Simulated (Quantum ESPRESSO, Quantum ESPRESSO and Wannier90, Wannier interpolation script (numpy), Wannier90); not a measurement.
# Strain and the Hall conductivities of Mo

Aim: follow the Hall conductivities of Mo as the cell is strained.

Program: Quantum ESPRESSO and Wannier90. Level of theory: PBE, plane waves, spinors with spin–orbit coupling; Wannier interpolation. Results are calculated unless marked as measured.

**1. The starting structure**

It takes space group Im-3m (No. 229, cubic). Conventional cell: a = 3.147 Å, b = 3.147 Å, c = 3.147 Å, α = 90.00°, β = 90.00°, γ = 90.00°. Mo has 8 Mo at 2.73 Å nearest.

The cell is taken from the Crystallography Open Database. 

**2. Self-consistent run, Quantum ESPRESSO**

Without spin–orbit coupling the spin Hall conductivity of a non-magnetic crystal vanishes, so the run uses two-component states. It also sets the energy scale for the windows of the Wannier step.

Input file scf.in:

```
&control
  calculation = 'scf', prefix = 'w', outdir = './tmp', pseudo_dir = './pseudo'
/
&system
  ibrav = 0, nat = 1, ntyp = 1
  ecutwfc = 68
  occupations = 'smearing', smearing = 'fd', degauss = 0.003675
  nbnd = 29
  noncolin = .true., lspinorb = .true.
/
&electrons
  conv_thr = 1e-09, mixing_beta = 0.4, mixing_mode = 'plain', electron_maxstep = 100
/
CELL_PARAMETERS angstrom
 -1.57341500 1.57341500 1.57341500
 1.57341500 -1.57341500 1.57341500
 1.57341500 1.57341500 -1.57341500
ATOMIC_SPECIES
 Mo 1.0 Mo.upf
ATOMIC_POSITIONS crystal
 Mo 0.00000000 0.00000000 0.00000000
K_POINTS automatic
 9 9 9 0 0 0
```

Started as:

```sh
$ OMP_NUM_THREADS=1 mpirun -n 4 pw.x -nk 4 -in scf.in > scf.out
```

What it wrote:

```text
[excerpt: banner, timings and solver notes left out]
Program PWSCF v.7.5 starts
     bravais-lattice index     =            0
     lattice parameter (alat)  =       5.1499  a.u.
     unit-cell volume          =     105.1445 (a.u.)^3
     number of atoms/cell      =            1
     number of atomic types    =            1
     number of electrons       =        14.00
     number of Kohn-Sham states=           29
[...]
Called by electrons:
     Called by c_bands:
     Called by *egterg:
     Called by h_psi:
                                        0.00s GPU  (     295 calls)
     General routines
     Parallel routines
=------------------------------------------------------------------------------=
   JOB DONE.
=------------------------------------------------------------------------------=
=------------------------------------------------------------------------------=
   JOB DONE.
=------------------------------------------------------------------------------=
[key lines of the parts left out:]
!    total energy              =    -140.54741425 Ry
the Fermi energy is    21.4331 ev
convergence has been achieved in   8 iterations
```

Run time: 14 s. Hardware: 4 MPI ranks of Intel Xeon at 2.70GHz, shared host; 51 s of CPU time.

Numbers from this step:

- Fermi energy: 21.43 eV

The run, held to time reversal, converged; its Fermi energy lies at 21.43 eV on this program's zero.

**3. Non-self-consistent run**

This interface needs every point of a uniform mesh, without symmetry, and many empty states for the outer window.

Input file nscf.in:

```
&control
  calculation = 'nscf', prefix = 'w', outdir = './tmp', pseudo_dir = './pseudo', verbosity = 'low'
/
&system
  ibrav = 0, nat = 1, ntyp = 1
  ecutwfc = 68
  occupations = 'smearing', smearing = 'fd', degauss = 0.003675
  nbnd = 46
  noncolin = .true., lspinorb = .true.
  nosym = .true., noinv = .true.
/
&electrons
  conv_thr = 1e-09, mixing_beta = 0.4, mixing_mode = 'plain', electron_maxstep = 100, diago_full_acc = .true.
/
CELL_PARAMETERS angstrom
 -1.57341500 1.57341500 1.57341500
 1.57341500 -1.57341500 1.57341500
 1.57341500 1.57341500 -1.57341500
ATOMIC_SPECIES
 Mo 1.0 Mo.upf
ATOMIC_POSITIONS crystal
 Mo 0.00000000 0.00000000 0.00000000
K_POINTS crystal
216
 0.0000000000 0.0000000000 0.0000000000 0.00462963
 0.0000000000 0.0000000000 0.1666666667 0.00462963
 0.0000000000 0.0000000000 0.3333333333 0.00462963
 ... (the rest of the uniform mesh)
```

Started as:

```sh
$ OMP_NUM_THREADS=1 mpirun -n 4 pw.x -nk 4 -in nscf.in > nscf.out
```

What it wrote:

```text
[excerpt: banner, timings and solver notes left out]
[banner, memory and clock lines left out]
     bravais-lattice index     =            0
     lattice parameter (alat)  =       5.1499  a.u.
     unit-cell volume          =     105.1445 (a.u.)^3
     number of atoms/cell      =            1
     number of atomic types    =            1
     number of electrons       =        14.00
     number of Kohn-Sham states=           46
     kinetic-energy cutoff     =      68.0000  Ry
     charge density cutoff     =     272.0000  Ry
[...]
Dense  grid:     7935 G-vectors     FFT dimensions: (  27,  27,  27)
     The potential is recalculated from file :
     ./tmp/w.save/charge-density
     Starting wfcs are   20 randomized atomic wfcs +   26 random wfcs
     Band Structure Calculation
     End of band structure calculation
     Number of k-points >= 100: set verbosity='high' to print the bands.
     the Fermi energy is    21.4245 ev
     (compare with:    21.4331 eV, computed in scf)
     XML data file, pseudopotentials, collected wavefunctions
                                        0.00s GPU  (    1899 calls)
                                        0.00s GPU  (    1899 calls)
```

Elapsed: 77 s, on 4 MPI ranks.

**4. Overlaps, projections and spin matrices**

Overlaps between neighbouring points give spreads and the position operator; the spin matrices serve the spin current.

Input file pw2wan.in:

```
&inputpp
  outdir = './tmp', prefix = 'w', seedname = 'w'
  write_mmn = .true., write_amn = .true., write_spn = .true., spn_formatted = .true.
/
```

Started as:

```sh
$ OMP_NUM_THREADS=1 mpirun -n 4 pw2wannier90.x -in pw2wan.in > pw2wannier90.out
```

What it wrote:

```text
[excerpt: banner, timings and solver notes left out]
[banner, memory and clock lines left out]
     Reading nscf_save data
     ./tmp/w.save/
     IMPORTANT: XC functional enforced from input :
     Exchange-correlation= PBE
                           (   1   4   3   4   0   0   0)
     Any further DFT definition will be discarded
     Please, verify this is what you really want
     Reading collected, re-writing distributed wavefunctions
      Spin CASE ( non-collinear )
  Wannier mode is: standalone
  -----------------
  *** Reading nnkp
  -----------------
[...]
0.000000    0.000000    0.000000  1  1  1    1.000000
[... cut ...]
  *** Compute  A projections
  Number of local k points =      216
  AMN calculated
  ---------------
  *** Compute  M
  ---------------
  Number of local k points =      216
  MMN calculated
  ------------------
  *** Compute  Spin
  ------------------
  Number of local k points =      216
  SPIN calculated
  *** Orbital terms are not computed
  *** SHC terms are not computed
  ----------------
  *** Write bands
  ----------------
  *** Plot info is not printed
  *** Parity info is not printed
  ------------
  *** Stop pp
  ------------
     Internal routines:
     Internal routines:
```

Elapsed: 33 s, on 4 MPI ranks; 2.1 min of CPU time.

**5. Wannier90**

Wannier90 first disentangles the subspace, then fixes the gauge.

Input file w.win:

```
num_wann = 18
num_bands = 38
exclude_bands = 1-8
dis_win_max = 62.33
dis_froz_max = 24.43
dis_num_iter = 200
dis_conv_tol = 1e-7
dis_mix_ratio = 0.8
num_iter = 200
conv_tol = 1e-6
conv_window = 4
num_print_cycles = 50
guiding_centres = true
spinors = true
spn_formatted = true
write_u_matrices = true
begin projections
f=0.000000,0.000000,0.000000:s;p;d
end projections
begin unit_cell_cart
ang
 -1.57341500 1.57341500 1.57341500
 1.57341500 -1.57341500 1.57341500
 1.57341500 1.57341500 -1.57341500
end unit_cell_cart
begin atoms_frac
Mo 0.00000000 0.00000000 0.00000000
end atoms_frac
mp_grid = 6 6 6
begin kpoints
 0.0000000000 0.0000000000 0.0000000000
 0.0000000000 0.0000000000 0.1666666667
 0.0000000000 0.0000000000 0.3333333333
 ... (the rest of the uniform mesh)
end kpoints
```

Started as:

```sh
$ OMP_NUM_THREADS=1 mpirun -n 4 wannier90.x w > wannier90.out
```

What it wrote:

```text
[excerpt: banners, tables of k-points and intermediate centres left out]
                                    SYSTEM
                                    ------
                              Lattice Vectors (Ang)
                    a_1    -1.573415   1.573415   1.573415
                    a_2     1.573415  -1.573415   1.573415
                    a_3     1.573415   1.573415  -1.573415
                   Unit Cell Volume:      15.58080  (Ang^3)
                        Reciprocal-Space Vectors (Ang^-1)
                    b_1    -0.000000   1.996671   1.996671
[...]
 All done: wannier90 exiting
```

Numbers from this step:

| Property | Result |
| --- | --- |
| gauge-invariant spread | 16.47 Å² |
| diagonal spread | 0.008182 Å² |
| off-diagonal spread | 3.092 Å² |
| total spread | 19.57 Å² |

Interpolated by postw90 (geninterp) along a path through the zone, the model misses the run's bands near the Fermi energy by 13 meV r.m.s. (48 meV at most).

**6. Berry-phase sums**

Now the model is summed over the zone. Several meshes show the convergence; the finer ones use the symmetry of the state to skip equivalent points.

A script takes Wannier90's subspace and gauge as they are, with no iterations of its own, and reads the exact spin matrices. Pairs of states closer than 0.02 eV are damped in the spin and orbital sums (the key broadening serves the optics alone). Meshes are rounded to multiples of the Wannier mesh, and the results are averaged over the point group, which imposes its zeros and equalities. The key l_leaves_out drops the listed p shells from the orbital operator. 

Input file berry.in:

```
seed = w
model = wannier90
reduce_mesh = true
fermi_energy = 21.43306
temperature = 300
threads = 4
electrons = 6
meshes = 42 42 42  96 96 96  144 144 144
outer_window = 14.02 62.33
frozen_window = 14.02 24.43
l_leaves_out = 2  # p shells of the metals
broadening = 0.05
```

Started as:

```sh
$ python berry.py berry.in
```

What it wrote:

```text
Wannier interpolation of Berry-phase quantities

 bands 38, functions 18, k-points 216 (6 6 6), neighbours 12
 states in the outer window: 30 to 36; frozen: 4 to 12
 subspace: Omega_I = 16.4686 A^2 [...]; least singular value of the projections 5.23e-02; [...]; share on the trial orbitals 0.9799
 total spread 19.5693 A^2
   n      centre (A)                     spread (A^2)
   1   -0.8125    0.0000    0.0000     1.1778
   2   -0.8125   -0.0005    0.0000     1.1777
   3    0.0000    0.0000    0.8125     1.1777
   4    0.0000    0.0000   -0.8125     1.1777
   5    0.8125    0.0000    0.0000     1.1776
   6    0.8125    0.0005    0.0000     1.1776
[...]
sums are averaged over 96 operations of the point group (48 with time reversal)
 Fermi level of the model for 6 electrons at 300 K: 21.4782 eV (+45 meV from the typed one)
 model ready after 6 s

 anomalous Hall conductivity at the Fermi level (S/cm)
   mesh            T = 0: yz          zx          xy    |  T: yz          zx          xy       seconds   points summed
   42   42   42          0.0         0.0         0.0  |         0.0         0.0         0.0      22.5     74088
   96   96   96          0.0         0.0         0.0  |         0.0         0.0         0.0       7.7     31320
  144  144  144          0.0         0.0         0.0  |         0.0         0.0         0.0      24.0     89208
 mesh 42 42 42: spin Hall z:xy x:yz y:zx    -265.8    -265.8    -265.8; orbital    4566.7    4566.7    4566.7; Nernst   0.000   0.000   0.000
 mesh 96 96 96: spin Hall z:xy x:yz y:zx    -267.4    -267.4    -267.4; orbital    4568.5    4568.5    4568.5; Nernst   0.000   0.000   0.000
 mesh 144 144 144: spin Hall z:xy x:yz y:zx    -267.9    -267.9    -267.9; orbital    4567.3    4567.3    4567.3; Nernst   0.000   0.000   0.000
 largest part removed by the averaging on the shifted mesh 42 42 42 (noise of model and mesh): ahc 0, shc 4, ohc 53

 at the Fermi level, T = 300 K: states below 6.001, density of states 0.580 /eV a cell
[...]
plasma energies xx yy zz (eV):    8.383    8.383    8.383
[...]
spin Hall conductivity ((hbar/e) S/cm); rows current, columns field
   x         0.0        0.0        0.0
             0.0        0.0     -267.9
             0.0      267.9        0.0
   y         0.0        0.0      267.9
             0.0        0.0        0.0
          -267.9        0.0        0.0
   z         0.0     -267.9        0.0
           267.9        0.0        0.0
             0.0        0.0        0.0
 orbital (atom-centred) Hall conductivity ((hbar/e) S/cm); rows current, columns field
   x         0.0        0.0        0.0
             0.0        0.0     4567.3
             0.0    -4567.3        0.0
   y         0.0        0.0    -4567.3
             0.0        0.0        0.0
          4567.3        0.0        0.0
   z         0.0     4567.3        0.0
         -4567.3        0.0        0.0
             0.0        0.0        0.0
[...]
done after 60 s
```

It took 61 s on 4 threads; peak memory 0.33 GiB; 3.4 min of CPU time.

Counting electrons on the dense mesh moves the Fermi energy by +45 meV from the typed one; the mesh and smearing of the self-consistent run and the miss of the model all enter. All sums of the script use the moved value.

The model follows the run's bands within 1.5 eV of the Fermi energy to 13 meV r.m.s. and 48 meV at worst, inside the 50 and 400 meV that were set as limits.

On the meshes from coarse to fine the spin Hall component z:xy at 300 K reads -266, -267 and -268 (hbar/e) S/cm. The last step changes it by under 1 %, so at the Fermi energy the sum has settled for this model.

T = 300 K, mesh [144, 144, 144]. Spin Hall conductivity, z:xy = x:yz = y:zx against shift of the Fermi energy, zero at the neutral filling:

shift of the Fermi energy (eV), spin Hall conductivity, z:xy = x:yz = y:zx ((hbar/e) S/cm) and a bar from the least value:
```
    -1.50       -276 #######
    -1.40       -333 ####
    -1.35       -318 #####
    -1.25       -337 ####
    -1.20       -365 ##
    -1.10       -410 
    -1.00       -403 
    -0.95       -393 #
    -0.85       -375 ##
    -0.75       -359 ###
    -0.70       -353 ###
    -0.60       -340 ####
    -0.55       -332 ####
    -0.45       -313 #####
    -0.35       -298 ######
    -0.30       -292 ######
    -0.20       -283 #######
    -0.10       -275 #######
    -0.05       -271 #######
     0.00       -268 #######
     0.05       -265 ########
     0.10       -262 ########
     0.20       -254 ########
     0.30       -243 #########
     0.35       -238 #########
     0.45       -230 #########
     0.55       -224 ##########
     0.60       -221 ##########
     0.70       -216 ##########
     0.75       -214 ##########
     0.85       -210 ##########
     0.95       -205 ###########
     1.00       -203 ###########
     1.10       -189 ############
     1.20       -176 ############
     1.25       -161 #############
     1.35        -30 ####################
     1.40         78 #########################
     1.50        165 ##############################
```

**7. Self-consistent run, Quantum ESPRESSO**

The cell is changed (axial strain +0.040, counted from the unstrained cell), and the chain is run anew.

The cell differs from the one that the last finished run ended in (α 109.5 → 111.1°, β 109.5 → 111.1°, γ 109.5 → 106.3°; other edges change by under 0.2 %).

scf.in, as its differences from that of step 2:

```diff
@@ -14,5 +14,5 @@
 CELL_PARAMETERS angstrom
- -1.57341500 1.57341500 1.57341500
- 1.57341500 -1.57341500 1.57341500
- 1.57341500 1.57341500 -1.57341500
+ -1.54286034 1.54286034 1.63635160
+ 1.54286034 -1.54286034 1.63635160
+ 1.54286034 1.54286034 -1.63635160
 ATOMIC_SPECIES
```

Started as:

```sh
$ OMP_NUM_THREADS=1 mpirun -n 4 pw.x -nk 4 -in scf.in > scf.out
```

What it wrote:

```text
[excerpt: banner, timings and solver notes left out]
[banner, memory and clock lines left out]
     bravais-lattice index     =            0
     lattice parameter (alat)  =       5.1540  a.u.
     unit-cell volume          =     105.1445 (a.u.)^3
     number of atoms/cell      =            1
     number of atomic types    =            1
     number of electrons       =        14.00
     number of Kohn-Sham states=           29
[...]
The total energy is F=E-TS. E is the sum of the following terms:
     one-electron contribution =     -17.65136145 Ry
     hartree contribution      =      17.68736443 Ry
     xc contribution           =     -20.63762831 Ry
     ewald contribution        =    -119.94284355 Ry
     convergence has been achieved in   8 iterations
     XML data file, charge density, pseudopotentials, collected wavefunctions
                                        0.00s GPU  (     621 calls)
                                        0.00s GPU  (     621 calls)
[key lines of the parts left out:]
!    total energy              =    -140.54482350 Ry
the Fermi energy is    21.4741 ev
```

Wall time 18 s (4 MPI ranks); 71 s of CPU time.

Read from the output:

```yaml
fermi_energy: 21.47 eV
```

The run, held to time reversal, converged; its Fermi energy lies at 21.47 eV on this program's zero.

**8. Subspace and localisation**

Wannier90 is run for this member, with up to 200 localisation steps.

w.win, as its differences from that of step 5:

```diff
@@ -3,4 +3,4 @@
 exclude_bands = 1-8
-dis_win_max = 62.33
-dis_froz_max = 24.43
+dis_win_max = 61.97
+dis_froz_max = 24.47
 dis_num_iter = 200
@@ -21,5 +21,5 @@
 ang
- -1.57341500 1.57341500 1.57341500
- 1.57341500 -1.57341500 1.57341500
- 1.57341500 1.57341500 -1.57341500
+ -1.54286034 1.54286034 1.63635160
+ 1.54286034 -1.54286034 1.63635160
+ 1.54286034 1.54286034 -1.63635160
 end unit_cell_cart
```

Started as:

```sh
$ OMP_NUM_THREADS=1 mpirun -n 4 wannier90.x w > wannier90.out
```

What it wrote:

```text
[excerpt: banners, tables of k-points and intermediate centres left out]
                                    SYSTEM
                                    ------
                              Lattice Vectors (Ang)
                    a_1    -1.542860   1.542860   1.636352
                    a_2     1.542860  -1.542860   1.636352
                    a_3     1.542860   1.542860  -1.636352
                   Unit Cell Volume:      15.58080  (Ang^3)
                        Reciprocal-Space Vectors (Ang^-1)
                    b_1    -0.000000   2.036213   1.919876
[...]
 All done: wannier90 exiting
```

Numbers from this step:

* gauge-invariant spread: 16.58 Å²
* diagonal spread: 0.008420 Å²
* off-diagonal spread: 3.241 Å²
* total spread: 19.83 Å²

Interpolated by postw90 (geninterp) along a path through the zone, the model misses the run's bands near the Fermi energy by 18 meV r.m.s. (58 meV at most).

[end of part 1 of 2]

[Logs and program files are shortened in this print: banners, set-up blocks, solver, clock and traceback lines can be left out without a mark of their own.]

[Logs are printed without paths, hosts, clocks, repeated set-up lines and the standing remarks that a program may print on its own settings, such as how far it seeks lower states.]

[Hosts, paths, dates, database ids (printed as entryN), source tags and the programs' standing remarks are cut or masked in the printed files.]

[Where a cell is said to come from a database of computed structures, the database is the Materials Project.]

[Lattice constants of own cells that a recipe calls measured were typed without a cited source.]
